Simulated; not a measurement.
## C (Fd-3m, 2 atoms in the cell): optical mode 1 T2g, doublet against strain, fitted and tested on a withheld row

System: C (Fd-3m, 2 atoms in the cell), 2 C in the cell. From the study “C (Fd-3m, 2 atoms in the cell) under biaxial strain in the (001) plane”.

Method: DFT PBE, scalar-relativistic, plane waves, PAW; PAW set soft_1. Settings shared by all rows: cutoff 420 eV, 12×12×12 k-mesh. These are harmonic frequencies at zero temperature: anharmonic shifts, linewidths and thermal expansion are left out. Only the zone centre was solved, so an instability at another wavevector cannot show here.

Optical modes are counted from below at rest and tracked from member to member by their patterns, and modes that stay within 0.3 cm⁻¹ of each other stand once; labels, where given, are those at rest; the edges not held and the atoms are relaxed in each cell.

Results; the value marked ? is withheld:

| strain (%) | optical mode 1 T2g, doublet (cm⁻¹) |
| --- | --- |
| -4 | 1389.4 |
| -3 | ? |
| -2 | 1339.8 |
| -1 | 1314.6 |
| 0 | 1289.1 |
| 1 | 1263.3 |
| 2 | 1237.4 |
| 3 | 1211.3 |
| 4 | 1185.0 |

Q: Choose a law, fit it, and give the withheld optical mode 1 T2g, doublet (strain = -3 %).

**Law.** A mode that keeps its pattern shifts smoothly with strain, linearly at first; a cubic holds the slope and its change. In symbols, ω = c0 + c1 x + c2 x² + c3 x³, x in %, with optical mode 1 T2g, doublet in cm⁻¹.

**Fit.** Least squares on 8 rows gives c0 = 1289.08, c1 = -25.624, c2 = -0.11713 and c3 = 0.0046917.

| strain (%) | computed | fit | computed − fit |
| --- | --- | --- | --- |
| -4 | 1389.4 | 1389.40 | 0.00 |
| -2 | 1339.8 | 1339.82 | -0.02 |
| -1 | 1314.6 | 1314.58 | 0.02 |
| 0 | 1289.1 | 1289.08 | 0.02 |
| 1 | 1263.3 | 1263.34 | -0.04 |
| 2 | 1237.4 | 1237.40 | 0.00 |
| 3 | 1211.3 | 1211.28 | 0.02 |
| 4 | 1185.0 | 1185.01 | -0.01 |

At zero strain the mode shifts by -25.6 cm⁻¹, or -1.99 %, for each percent of strain.

**Prediction.** At strain = -3 % the law predicts 1364.77 cm⁻¹. The computed value is 1364.8 cm⁻¹, within one unit of its last digit of the prediction. The row lies between fitted rows, so this is an interpolation. The miss is of the size of the rounding of the printed values.

Wall times in the study that this comes from, which may hold more runs than are used here (PBE, C, 2 atoms, k-mesh 12×12×12, cutoff 420 eV), all on 4 threads of Arm Neoverse V2, shared host:

| run | runs | wall time |
| --- | --- | --- |
| cell relaxation | 10 | 0.68 to 1.9 s each |
| DFPT phonons | 9 | 5 to 16 s each |

[Hosts, paths, dates, database ids (printed as entryN), source tags and the programs' standing remarks are cut or masked in the printed files.]
